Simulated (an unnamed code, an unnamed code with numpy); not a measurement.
# SiC (Moissanite 3C): strain of the first free axis against imposed strain, fitted and tested on a withheld row

System: SiC (Moissanite 3C), 1 Si and 1 C in the cell. From the study “SiC (Moissanite 3C) under biaxial strain, [001] free”.

Method: DFT r2SCAN, scalar-relativistic, plane waves, PAW; PAW set soft_1 (unnamed code). Settings shared by all rows: cutoff 500 eV, 8×8×8 k-mesh. Under compression the gap changes by -101 meV for each per cent of compression (line through 5 points, worst residual 0 meV). Under tension the gap changes by -164 meV for each per cent of tension (line through 5 points, worst residual 2 meV). The strain splits the valence top: the next level lies 120 meV below it at -1 % and 113 meV below it at +1 %. Without spin–orbit coupling, spacings that are not well above its splitting, and the hole masses, are not those of the real crystal. Semilocal functionals usually give gaps that are too small, and light masses that are too light along with them.

In-plane strain imposed, axis [001] free.

The table, with one value held back:

| imposed strain | strain of the first free axis |
| --- | --- |
| -0.02 | ? |
| -0.015 | 0.00956 |
| -0.01 | 0.00641 |
| -0.005 | 0.00322 |
| 0 | 0.00000 |
| 0.005 | -0.00327 |
| 0.01 | -0.00657 |
| 0.015 | -0.00988 |
| 0.02 | -0.01330 |

**Question.** Choose a law, fit it, and give the withheld strain of the first free axis (imposed strain = -0.02).

**Law.** Within linear elasticity a free axis answers in proportion to the imposed strain x; a constant takes up the residual stress of the start and a quadratic term the anharmonic part. In symbols, η = c0 + c1 x + c2 x².

**Fit.** Least squares on 8 rows gives c0 = -4.1667e-7, c1 = -0.648774 and c2 = -0.77381.

| imposed strain | computed | fit | computed − fit |
| --- | --- | --- | --- |
| -0.015 | 0.00956 | 0.009557 | 0.000003 |
| -0.01 | 0.00641 | 0.006410 | 0.000000 |
| -0.005 | 0.00322 | 0.003224 | -0.000004 |
| 0 | 0.00000 | 0.000000 | 0.000000 |
| 0.005 | -0.00327 | -0.003264 | -0.000006 |
| 0.01 | -0.00657 | -0.006566 | -0.000004 |
| 0.015 | -0.00988 | -0.009906 | 0.000026 |
| 0.02 | -0.01330 | -0.013285 | -0.000015 |

The ratio is c1 = -0.649, which is −2C12/C11.

**Prediction.** At imposed strain = -0.02 the law predicts 0.012666. The computed value is 0.01270, 0.000034 above the prediction (0.3 % of it). The row lies beyond the fitted rows, so this is an extrapolation. The miss is 3.1 times the rms residual of the fit, 0.000011.

Wall times in the study that this comes from, which may hold more runs than are used here (unnamed code, r2SCAN, SiC, 2 atoms, k-mesh 8×8×8, cutoff 500 eV), all on 4 threads of Intel Xeon Platinum 8559C (Emerald Rapids), shared host:

| run | dense mesh | runs | wall time |
| --- | --- | --- | --- |
| SCF | – | 21 | 0.58 to 1.6 s each |
| cell relaxation | – | 2 | 0.81 to 1.6 s each |
| SCF, dense-mesh levels and bands, from a saved state | 16×16×16 | 1 | 0.99 s |
| SCF and states at listed k-points, from a saved state | – | 17 | 0.65 to 1.9 s each |
| SCF, dense-mesh levels and bands, from a saved state | 12×12×12 | 8 | 1.2 to 1.3 s each |

Each time is that of one step. Some steps read the files of earlier runs, which need not all be listed here.

[Hosts, paths, dates, database ids (printed as entryN), source tags and the programs' standing remarks are cut or masked in the printed files.]
